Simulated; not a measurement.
**HfS2 (layers cut from the bulk crystal): the gap up the ladder of methods**

Wanted: a ladder of band gaps for HfS2 (layers cut from the bulk crystal), from density functionals to G0W0.

Program: an electronic-structure code. Level of theory: density functionals, hybrids and G0W0, plane waves, PAW. Results are calculated unless marked as measured.

### 1. Starting point

The cell holds 6 atoms: 4 S and 2 Hf. Cell: a = 3.616 Å, b = 3.616 Å, c = 40.600 Å, α = 90.0°, β = 90.0°, γ = 120.0°. It derives from HfS2. Regions: layer 1, 3 atoms (2 S and 1 Hf); layer 2, 3 atoms (2 S and 1 Hf). Vacuum lies along c.

The structure was relaxed with PBE-D3(BJ). At the settings of the band run the largest force is still 0.08 eV/Å. The runs that relaxed it are not among those shown. Spin-orbit coupling is left out unless a step names it. The Coulomb interaction is cut off across the vacuum.

The logs state that the PAW files were generated under PBE.

### 2. PBE on the 6×6×1 mesh

Levels along a band path and on the mesh show where this functional puts the band edges.

This step: DFT, PBE, plane waves, PAW; PAW set soft_1.

Input file input.yaml:

```yaml
crystal:
  lattice:
    - [3.6160526248, 0.0, 0.0]
    - [-1.8080263124, 3.1315934345, 0.0]
    - [0.0, 0.0, 40.6]
  atoms:
    - { symbol: S, position: [0.3333333333, 0.6666666667, 0.3928857554] }
    - { symbol: Hf, position: [0.0, 0.0, 0.4287355543] }
    - { symbol: S, position: [0.6666666667, 0.3333333333, 0.4645152902] }
    - { symbol: S, position: [0.3333333333, 0.6666666667, 0.5354847098] }
    - { symbol: Hf, position: [0.0, 0.0, 0.5712644457] }
    - { symbol: S, position: [0.6666666667, 0.3333333333, 0.6071142446] }
  periodic: [true, true, false]
kpoints:
  mp_grid: { grid: [6, 6, 1] }
  band_path:
    path:
      - [0, 0, 0]
      - [0.5, 0, 0]
      - [0.3333333333333, 0.3333333333333, 0]
      - [0, 0, 0]
    npoints: 10
hamiltonian:
  xc: pbe
  pseudopotentials: { kind: paw, paw: { folder: soft_1 } }
scf:
  occupations: { method: fermi_dirac, width: 0.02 }
  n_extra_bands: 6
output:
  eigenvalues: true
  forces: true
  stress: true
  write_density: true
  write_potential: true
  elf: true
  volumetric_format: npy
```

Launch:

```
> dft run input.yaml --threads 4 --pin off --max-ram 17510MiB --backend cpu --events-out ev --progress --plain --runs-dir out
```

Numbers of over 12 decimals in the logs are rounded to 6 here.

The program printed:

```text
scf.n_extra_bands = 6 over 38 filled bands (N_el = 76.0): the run solves 44 bands
Engine: dft, aarch64-unknown-linux-gnu
Pseudopotentials: kind: paw
Pseudopotential: S, paw, valence charge 6, recommended cutoff 420 eV (normal), soft_1/S.paw
Pseudopotential: Hf, paw, valence charge 26, recommended cutoff 420 eV (normal), soft_1/Hf.paw
Functional definition: PBE
  parameter kappa = 0.804
  parameter beta = 0.066725
  exchange = pbe_x(kappa = kappa, mu = beta*pi^2/3)
  correlation = pbe_c(beta = beta)
Crystal: 6 atoms, lattice volume = 459.755 Å³
Basis set: ecut = 420 eV, 8871 PW (Γ), exchange–correlation on 50×50×576 points (8 copies of the dense FFT grid, shifted against one another)
Bands: 44, of which v1, the nominal top of the filled ones, is band 38 counted from 1 (37 counted from 0)
Symmetry: 12 space group operations
Space group: P-3m1 (ITA 164), of the structure as read, at distance tolerance 7.7e-5 Å
k-points: 7 of 36
Non-local potential: S, projectors of the file, l = 0: 2, l = 1: 2, l = 2: 1
Non-local potential: Hf, projectors of the file, l = 0: 3, l = 1: 2, l = 2: 2, l = 3: 3
PAW form: soft (Blöchl's): semilocal exchange-correlation on the pseudo side does not see the compensation charge
PAW one-centre angular grid: S, 110 points (default); XC on 64 Gauss nodes
PAW one-centre angular grid: Hf, 590 points (default); XC on 64 Gauss nodes
Initial density: superposition of atomic densities (neutral atoms: chi_scale 0, normalization atom)
Initial wavefunctions: pseudopotential atomic-orbital guess
Functional: x = pbe(κ = 0.804, μ = 0.219515), c = pbe(β = 0.066725)
SCF iter   1: F=—  HF=-35063.767118 eV  |F-HF|=—  |Δ(HF+E_count)|=         —  Δρ=2.86e-2  dr2=6.00e0  ethr=3.10e-3  ⟨swp⟩=17.4  Hψ=2157  notcnv=0
preconditioner: auto → Resta (q_TF=auto, 2.021 Å⁻¹)  ε∞=2.5  [insulator: Δε(μ)=2.099 eV  Ē_g=10.994 eV  σ=0.020 eV  W_gap=1.00  n_scr=44 (ndim 8)  ℏωp=13.4 eV  f_vac=0.699  D(μ)=0.00/eV (n_scr^D=0)  ε∞_Penn≈2.5  vacuum switching on, ρ_ref=8.8e-3 e/Å³]
SCF iter   2: F=—  HF=-35062.118927 eV  |F-HF|=—  |Δ(HF+E_count)|=    1.65e0  Δρ=1.11e-2  dr2=6.37e-1  ethr=3.10e-3  ⟨swp⟩=4.6  Hψ=789  notcnv=0  defer=14
SCF iter   3: F=—  HF=-35062.012977 eV  |F-HF|=—  |Δ(HF+E_count)|=   1.06e-1  Δρ=5.61e-3  dr2=1.24e-1  ethr=8.39e-4  ⟨swp⟩=3.3  Hψ=692  notcnv=0  defer=14
SCF iter   4: F=—  HF=-35062.009510 eV  |F-HF|=—  |Δ(HF+E_count)|=   3.47e-3  Δρ=2.33e-3  dr2=1.55e-2  ethr=1.63e-4  ⟨swp⟩=3.9  Hψ=734  notcnv=0  defer=14
SCF iter   5: F=—  HF=-35062.012664 eV  |F-HF|=—  |Δ(HF+E_count)|=   3.15e-3  Δρ=4.53e-4  dr2=3.66e-3  ethr=2.04e-5  ⟨swp⟩=2.6  Hψ=668  notcnv=0  defer=14
SCF iter   6: F=—  HF=-35062.012268 eV  |F-HF|=—  |Δ(HF+E_count)|=   3.96e-4  Δρ=2.32e-4  dr2=1.38e-3  ethr=4.82e-6  ⟨swp⟩=3.1  Hψ=678  notcnv=0  defer=14
SCF iter   7: F=—  HF=-35062.012125 eV  |F-HF|=—  |Δ(HF+E_count)|=   1.42e-4  Δρ=1.01e-4  dr2=4.05e-5  ethr=1.81e-6  ⟨swp⟩=2.7  Hψ=504  notcnv=0  defer=14
SCF iter   8: F=—  HF=-35062.012392 eV  |F-HF|=—  |Δ(HF+E_count)|=   2.67e-4  Δρ=3.40e-5  dr2=6.15e-6  ethr=5.33e-8  ⟨swp⟩=3.1  Hψ=712  notcnv=0  defer=14
SCF iter   9: F=—  HF=-35062.012395 eV  |F-HF|=—  |Δ(HF+E_count)|=   2.98e-6  Δρ=1.08e-5  dr2=3.89e-7  ethr=8.09e-9  ⟨swp⟩=2.9  Hψ=701  notcnv=0  defer=14
SCF iter  10: F=-35062.012396 eV  HF=-35062.012395 eV  |F-HF|=2.30e-8  |Δ(HF+E_count)|=   1.24e-7  Δρ=2.12e-6  dr2=2.30e-8  ethr=1.32e-10  ⟨swp⟩=28.9  Hψ=3957  notcnv=0
SCF 1 converged in 10 iterations: F = -35062.012396 eV  dr2 = 2.30e-8
[...]
NSCF: frozen V_eff on 31 k-points
SCF converged after 10 iterations
Free energy (F): -35062.012396 eV
Harris-Foulkes:  -35062.012395 eV  (|F-HF|=2.30e-8)
Internal energy: -35062.012396 eV  (E = F + TS)
E sigma→0 (E₀):  -35062.012396 eV
Fermi energy:    -5.755267 eV
--- Per-component energies (eV) ---
  E_band       = -1580.659800
  E_kinetic    = 1232.901029
  E_local      = -324787.383610  (includes V_loc(G=0)·N_el)
  E_nonlocal   = 260.162459
  E_hartree    = 161355.441751
  E_xc         = -888.015182
  E_vxc        = -839.397780  (∫ρ·V_xc dr)
  E_paw        = -17829.691048  (= ΣΔE_a)
  E_vpaw       = -157.813836  (= ΣTr[D̂ρ^β])
  E_aug_tail   = 0.000163  (compensation charges beyond the density's cutoff)
  E_ewald      = 145594.572042
  E_smearing   = -0.000000  (= −TS)
  E_closure    = -0.000000  (closes the sum)
  Σ components = -35062.012396   (vs F -35062.012396, Δ=0.00e0)
--- Forces (eV/Å), atoms counted from 1 ---
  atom   1  S     -0.00000000    -0.00000000    -0.08333624
  atom   2  Hf    -0.00000000    -0.00000000    -0.07488455
  atom   3  S     -0.00000000     0.00000000    -0.03111808
  atom   4  S     -0.00000000    -0.00000000     0.03111808
  atom   5  Hf     0.00000000     0.00000000     0.07488455
  atom   6  S     -0.00000000     0.00000000     0.08333624
  max |Σ_I F_I| component: 3.70e-17 eV/Å
--- 2D stress c σ (N/m, compression-positive) ---
        2.575749      -0.000000       0.000000
       -0.000000       2.575749       0.000000
        0.000000       0.000000       0.000000
  P = ½ c Tr σ = 2.5757 N/m
--- Band table (eV; the first three rows and the last of 7) ---
  k-point 0: bands = [... 34 lower, -6.4044, -6.4044, -6.3194, -6.3194, -4.3097, -4.3097, -4.2826, -4.2826, ... 2 higher]
  k-point 1: bands = [... 34 lower, -7.0810, -7.0070, -6.8921, -6.5520, -4.4488, -4.4263, -3.5240, -3.5132, ... 2 higher]
  k-point 2: bands = [... 34 lower, -7.5056, -7.4729, -7.3360, -7.0444, -4.9876, -4.9197, -2.6240, -2.5718, ... 2 higher]
  k-point 6: bands = [... 34 lower, -8.3464, -8.1529, -8.1529, -8.0220, -3.5890, -3.4805, -2.8498, -2.8498, ... 2 higher]
```

The job ended after 6.3 s (4 threads of Arm Neoverse V2, shared host; peak memory 0.91 GiB; 24 s of CPU time).

In the SCF lines HF is the Harris–Foulkes energy and dr2 the Hartree energy of the density residual, in eV; the loop may stop once dr2 is under the threshold and the program's other checks hold. Hψ counts applications of the Hamiltonian.

This step gave:

| Item | Value |
| --- | --- |
| filled bands | 38 |
| gap | 1.136 eV |
| valence top at | Γ |
| conduction bottom at | M |
| least direct gap | 2.001 eV |
| cell height | 40.6 Å |
| thickness between outer atoms | 8.698 Å |
| ionisation potential (top face) | 6.319 eV |
| electron affinity (top face) | 5.183 eV |

Over mesh and path the gap is 1.136 eV, from k = Γ to k = (0.500, 0.000, 0.000). The least direct gap found is 2.001 eV, at k = (0.250, 0.000, 0.000).

### 3. PBE+SOC on the 6×6×1 mesh

This run has two-component orbitals with spin-orbit coupling.

This step: DFT, PBE with spin-orbit coupling, plane waves, PAW; PAW set soft_1.

Edit input.yaml of step 2 so:

```diff
@@ -17,13 +17,16 @@
     path:
-      - [0, 0, 0]
-      - [0.5, 0, 0]
-      - [0.3333333333333, 0.3333333333333, 0]
-      - [0, 0, 0]
-    npoints: 10
+      - [0.0, 0.0, 0.0]
+      - [0.5, 0.0, 0.0]
+      - [0.3333333333, 0.3333333333, 0.0]
+      - [0.25, 0.0, 0.0]
+    npoints: 1
 hamiltonian:
   xc: pbe
-  pseudopotentials: { kind: paw, paw: { folder: soft_1 } }
+  pseudopotentials: { kind: paw_fr, paw: { folder: soft_1 } }
 scf:
   occupations: { method: fermi_dirac, width: 0.02 }
-  n_extra_bands: 6
+  n_extra_bands: 12
+magnetization:
+  noncollinear: true
+  spin_orbit: true
 output:
@@ -32,5 +35 @@
   stress: true
-  write_density: true
-  write_potential: true
-  elf: true
-  volumetric_format: npy
```

The program printed:

```text
[...]
non-collinear run that drives no moment, with spin-orbit: no starting moment large enough to seed its density (crystal.atoms[].spin), no starting occupations that ask for one, no magnetisation constraint and no magnetic field, so the semilocal B_xc is pinned to zero
Crystal: 6 atoms, lattice volume = 459.755 Å³
Basis set: ecut = 420 eV, 8871 PW (Γ), exchange–correlation on 50×50×576 points (8 copies of the dense FFT grid, shifted against one another)
Bands: 88, of which v1, the nominal top of the filled ones, is band 76 counted from 1 (75 counted from 0)
Symmetry: 12 space group operations + 12 with time reversal
[...]
k-points: 7 of 36
Projection manifold: j_resolved (fully-relativistic pseudo-atomic orbitals)
[...]
atom   2  Hf    -0.00000000    -0.00000000    -0.07467825
  atom   3  S      0.00000000     0.00000000    -0.04366415
  atom   4  S     -0.00000000    -0.00000000     0.04366415
  atom   5  Hf     0.00000000     0.00000000     0.07467825
  atom   6  S      0.00000000     0.00000000     0.07070851
  max |Σ_I F_I| component: 0.00e0 eV/Å
--- 2D stress c σ (N/m, compression-positive) ---
        2.385231      -0.000000       0.000000
       -0.000000       2.385231       0.000000
        0.000000       0.000000       0.000000
  P = ½ c Tr σ = 2.3852 N/m
--- Band table (eV; the first three rows and the last of 7) ---
  k-point 0: bands = [... 72 lower, -6.3379, -6.3379, -6.2506, -6.2506, -4.3233, -4.3233, -4.3103, -4.3103, ... 8 higher]
  k-point 1: bands = [... 72 lower, -6.8906, -6.8906, -6.5417, -6.5417, -4.4458, -4.4458, -4.4242, -4.4242, ... 8 higher]
  k-point 2: bands = [... 72 lower, -7.3514, -7.3514, -7.0217, -7.0217, -4.9809, -4.9809, -4.9135, -4.9135, ... 8 higher]
  k-point 6: bands = [... 72 lower, -8.1477, -8.1477, -8.0009, -8.0009, -3.5915, -3.5915, -3.4886, -3.4886, ... 8 higher]
[key lines of the parts left out:]
SCF converged after 11 iterations
Magnetization: |M| = 0.0000 μB,  M = (+0.0000, +0.0000, +0.0000) μB
Free energy (F): -35099.322167 eV
Fermi energy:    -5.724759 eV
```

Wall time 31 s (4 threads); peak memory 2.5 GiB; 2 min of CPU time.

Numbers from this step:

```yaml
gap: 1.074 eV
valence_top_at: Γ
conduction_bottom_at: M
least_direct_gap: 1.927 eV
cell_height: 40.6 Å
thickness_between_outer_atoms: 8.698 Å
ionisation_potential_top_face: 6.251 eV
electron_affinity_top_face: 5.177 eV
```

Over mesh and listed points the gap is 1.074 eV, from k = Γ to k = (0.500, 0.000, 0.000). The least direct gap found is 1.927 eV, at k = Γ. PBE+SOC against PBE: 1.074 − 1.136 = −0.062 eV, with the same mesh, set of files (read in its fully relativistic form for the spin-orbit run) and cutoff, and both edges at the same k points. The spin-orbit run sees mesh and listed points alone, so its gap is an upper bound: the coupling can move an edge off these points, and the change over the zone, its sign included where it is small, is not known.

### 4. HSE06 on the 6×6×1 mesh

HSE06 mixes in a quarter of exact exchange at short range.

This step: DFT, HSE06, plane waves, PAW; PAW set soft_1.

Edit input.yaml of step 3 so:

```diff
@@ -23,13 +23,8 @@
 hamiltonian:
-  xc: pbe
-  pseudopotentials: { kind: paw_fr, paw: { folder: soft_1 } }
+  xc: hse06
+  pseudopotentials: { kind: paw, paw: { folder: soft_1 } }
 scf:
-  occupations: { method: fermi_dirac, width: 0.02 }
-  n_extra_bands: 12
-magnetization:
-  noncollinear: true
-  spin_orbit: true
+  occupations: { method: fixed }
+  n_extra_bands: 6
 output:
   eigenvalues: true
-  forces: true
-  stress: true
```

The program printed:

```text
[...]
davidson cushion auto → on  (no smearing: the cushion is to keep the highest requested band from converging to the state above it; pin scf.eigensolver.cushion to override)
Crystal: 6 atoms, lattice volume = 459.755 Å³
Basis set: ecut = 420 eV, 8871 PW (Γ)
Bands: 44, of which v1, the nominal top of the filled ones, is band 38 counted from 1 (37 counted from 0)
[... 1 set-up line as in the run before ...]
[...]
k-points: 7 of 36
[...]
k-point 0: bands = [... 34 lower, -7.0553, -7.0553, -6.9648, -6.9648, -3.9994, -3.9994, -3.9692, -3.9692, ... 2 higher]
  k-point 1: bands = [... 34 lower, -7.7921, -7.6834, -7.5579, -7.2116, -4.1784, -4.1466, -3.1615, -3.1451, ... 2 higher]
  k-point 2: bands = [... 34 lower, -8.2611, -8.2415, -8.0921, -7.7637, -4.7700, -4.7091, -2.1450, -2.0835, ... 2 higher]
  k-point 6: bands = [... 34 lower, -9.2092, -8.9899, -8.9899, -8.8992, -3.2190, -3.0826, -2.4177, -2.4177, ... 2 higher]
  the weakly bound empty levels are not read free of the cell's end (exact_exchange)
[key lines of the parts left out:]
Free energy (F): -35065.308377 eV
Fermi energy:    -6.964819 eV
```

It took 2 min on 4 threads; peak memory 7.3 GiB.

Numbers from this step:

```
gap                             : 1.969 eV
valence top at                  : Γ
conduction bottom at            : M
least direct gap                : 2.932 eV
ionisation potential (top face) : 6.965 eV
electron affinity (top face)    : 4.996 eV
exact-exchange fraction         : 0.25
```

Over mesh and listed points the gap is 1.969 eV, from k = Γ to k = (0.500, 0.000, 0.000). The least direct gap found is 2.932 eV, at k = (0.250, 0.000, 0.000). HSE06 against PBE: 1.969 − 1.136 = +0.833 eV, with the same mesh, files and cutoff, and both edges at the same k points.

### 5. G0W0@PBE, 6×6×1 mesh, 369 empty bands, screening to 50 eV, PAW set soft_1 files

G0W0 replaces the xc potential by a self-energy built once from the orbitals of the start. Levels are corrected in the window of bands that the input names, at points of the mesh.

This step: G0W0 on PBE, plane waves, PAW; PAW set soft_1.

Edit input.yaml of step 4 so:

```diff
@@ -15,11 +15,4 @@
   mp_grid: { grid: [6, 6, 1] }
-  band_path:
-    path:
-      - [0.0, 0.0, 0.0]
-      - [0.5, 0.0, 0.0]
-      - [0.3333333333, 0.3333333333, 0.0]
-      - [0.25, 0.0, 0.0]
-    npoints: 1
 hamiltonian:
-  xc: hse06
+  xc: pbe
   pseudopotentials: { kind: paw, paw: { folder: soft_1 } }
@@ -27,4 +20,8 @@
   occupations: { method: fixed }
-  n_extra_bands: 6
-output:
-  eigenvalues: true
+  convergence: { dr2_threshold: 1.0e-10 }
+gw:
+  n_empty_bands: 369
+  ecut_chi: 50.0
+  qp_bands: [v2, c2]
+  qp_kpoints: band_edges
+  screening: { model: contour_deformation }
```

The program printed:

```text
[...]
Crystal: 6 atoms, lattice volume = 459.755 Å³
Basis set: ecut = 420 eV, 8871 PW (Γ)
Bands: 46, of which v1, the nominal top of the filled ones, is band 38 counted from 1 (37 counted from 0)
[... 1 set-up line as in the run before ...]
[...]
k-points: 7 of 36
[...]
1    40     -4.4261   -10.4575    -4.1136   -15.3285  0.7436    -3.6492    -3.6687  root
[...]
3    37     -7.3707   -18.1402     2.4948   -15.2915  0.7220    -7.7290    -7.7247  root
     3    38     -7.3349   -18.6629     2.4859   -15.8163  0.7306    -7.6999    -7.6956  root
     3    39     -5.1826   -10.2198    -3.6172   -14.5053  0.7489    -4.5017    -4.5143  root
     3    40     -5.1087   -10.3727    -3.5800   -14.6344  0.7478    -4.4137    -4.4270  root
[key lines of the parts left out:]
SCF converged after 14 iterations
Free energy (F): -35062.012522 eV
Fermi energy:    -6.319120 eV
```

It took 2.3 min on 4 threads; peak memory 2.9 GiB; 9 min of CPU time.

Numbers from this step:

- bands summed: 407
- plane waves in the screening matrix: 359
- G0W0 gap over the corrected points: 2.046 eV
- k of the valence top: 0, 0, 0
- k of the conduction bottom: 0, -0.5, 0
- starting gap on the mesh: 1.136 eV
- Z at the valence top: 0.7405
- Z at the conduction bottom: 0.7489
- least direct G0W0 gap over the corrected points: 3.057 eV

Over 4 of 7 irreducible mesh points the G0W0 gap is 2.046 eV, from k = Γ to k = (0.000, -0.500, 0.000). The PBE gap of this run on the mesh is 1.136 eV. The two states that bound the G0W0 gap lie that far apart at the start, so the correction of the gap is 2.046 − 1.136 = +0.910 eV.

### 6. All levels together

Each gap is the least one over the points named; times are wall times on shared hosts, not benchmarks. A G0W0 time includes the run's own self-consistent start. Runs with listed points see these and the mesh alone, so an edge that moves elsewhere is missed. Rows marked * are further runs, not shown as steps, whose inputs differ from the G0W0 step on the same start in the columns given; solver thresholds can differ too. Symmetry makes (0.500, 0.000, 0.000) and (0.000, -0.500, 0.000) one point.

| level | mesh | files, cutoff | bands summed, screening | points | gap (eV) | valence top | conduction bottom | least direct gap (eV) | time |
| --- | --- | --- | --- | --- | --- | --- | --- | --- | --- |
| PBE | 6×6×1 | soft_1 PAW, 420 eV | - | mesh and path | 1.136 | Γ | (0.500, 0.000, 0.000) | 2.001 | 6.3 s |
| PBE+SOC | 6×6×1 | soft_1 PAW, 420 eV | - | mesh and listed points | 1.074 | Γ | (0.500, 0.000, 0.000) | 1.927 | 31 s |
| HSE06 | 6×6×1 | soft_1 PAW, 420 eV | - | mesh and listed points | 1.969 | Γ | (0.500, 0.000, 0.000) | 2.932 | 2 min |
| G0W0@PBE* | 6×6×1 | soft_1 PAW, 420 eV | 192, 28 eV | 4 of 7 irreducible mesh points | 2.032 | Γ | (0.000, -0.500, 0.000) | 3.078 | 46 s |
| G0W0@PBE | 6×6×1 | soft_1 PAW, 420 eV | 407, 50 eV | 4 of 7 irreducible mesh points | 2.046 | Γ | (0.000, -0.500, 0.000) | 3.057 | 2.3 min |

### 7. Results

| Quantity | Value |
| --- | --- |
| PBE, over mesh and path | 1.136 eV |
| PBE+SOC, over mesh and listed points | 1.074 eV |
| HSE06, over mesh and listed points | 1.969 eV |
| G0W0@PBE (407 bands, 6×6×1), over 4 of 7 irreducible mesh points | 2.046 eV |
| known limits | finite bands, screening cutoff and k mesh; no spin-orbit coupling in G0W0; screening cutoff under 40 eV in some runs |

The rows run from 1.074 eV (PBE+SOC) to 2.046 eV (G0W0@PBE (407 bands, 6×6×1)). They differ in bands and screening cutoff of G0W0 and the points over which the gap was sought as well as in level, so only pairs that share these are like for like. PBE+SOC against PBE: 1.074 − 1.136 = −0.062 eV, with the same mesh, set of files (read in its fully relativistic form for the spin-orbit run) and cutoff, and both edges at the same k points. The spin-orbit run sees mesh and listed points alone, so its gap is an upper bound: the coupling can move an edge off these points, and the change over the zone, its sign included where it is small, is not known. HSE06 against PBE: 1.969 − 1.136 = +0.833 eV, with the same mesh, files and cutoff, and both edges at the same k points. G0W0@PBE (407 bands, 6×6×1) moves the gap of its own start on the mesh by 2.046 − 1.136 = +0.910 eV, between the same two levels. Both edges that PBE shows over mesh and path lie at k points where levels were corrected. Levels at other points were not corrected, so a lower G0W0 gap elsewhere in the zone is not ruled out. What spin-orbit coupling does to the G0W0 levels was not computed, so no sum with the G0W0 gap is formed. For G0W0@PBE: from 192 bands and 28 eV to 407 bands and 50 eV the gap moves by 2.046 − 2.032 = +0.014 eV; bands and screening cutoff rise together, so their parts are not told apart. Two runs can't test a law of convergence, so the limit is not known. The G0W0 runs are scalar-relativistic. No pair of G0W0 runs that differ in the mesh alone is shown (6×6×1 is a supercell whose nearest images lie 22 Å apart), so the error from the mesh is not known here. G0W0 is shown with one set of atomic data (soft_1 PAW), so the error from the files is not known here. A screening cutoff under 40 eV is crude: G0W0@PBE with 192 bands at 28 eV.

[Paths, hosts, dates, memory and timing lines, banners, echoed tables and standing remarks are left out of the program output.]

[Logs are printed without paths, hosts, clocks, repeated set-up lines and the standing remarks that a program may print on its own settings, such as how far it seeks lower states.]

[Runs of the session that timed out or met a known fault of the program may be left out.]

[Cells called generated may have been cut or substituted from an entry of the Crystallography Open Database or the Materials Project.]

[Hosts, paths, dates, database ids (printed as entryN), source tags and the programs' standing remarks are cut or masked in the printed files.]
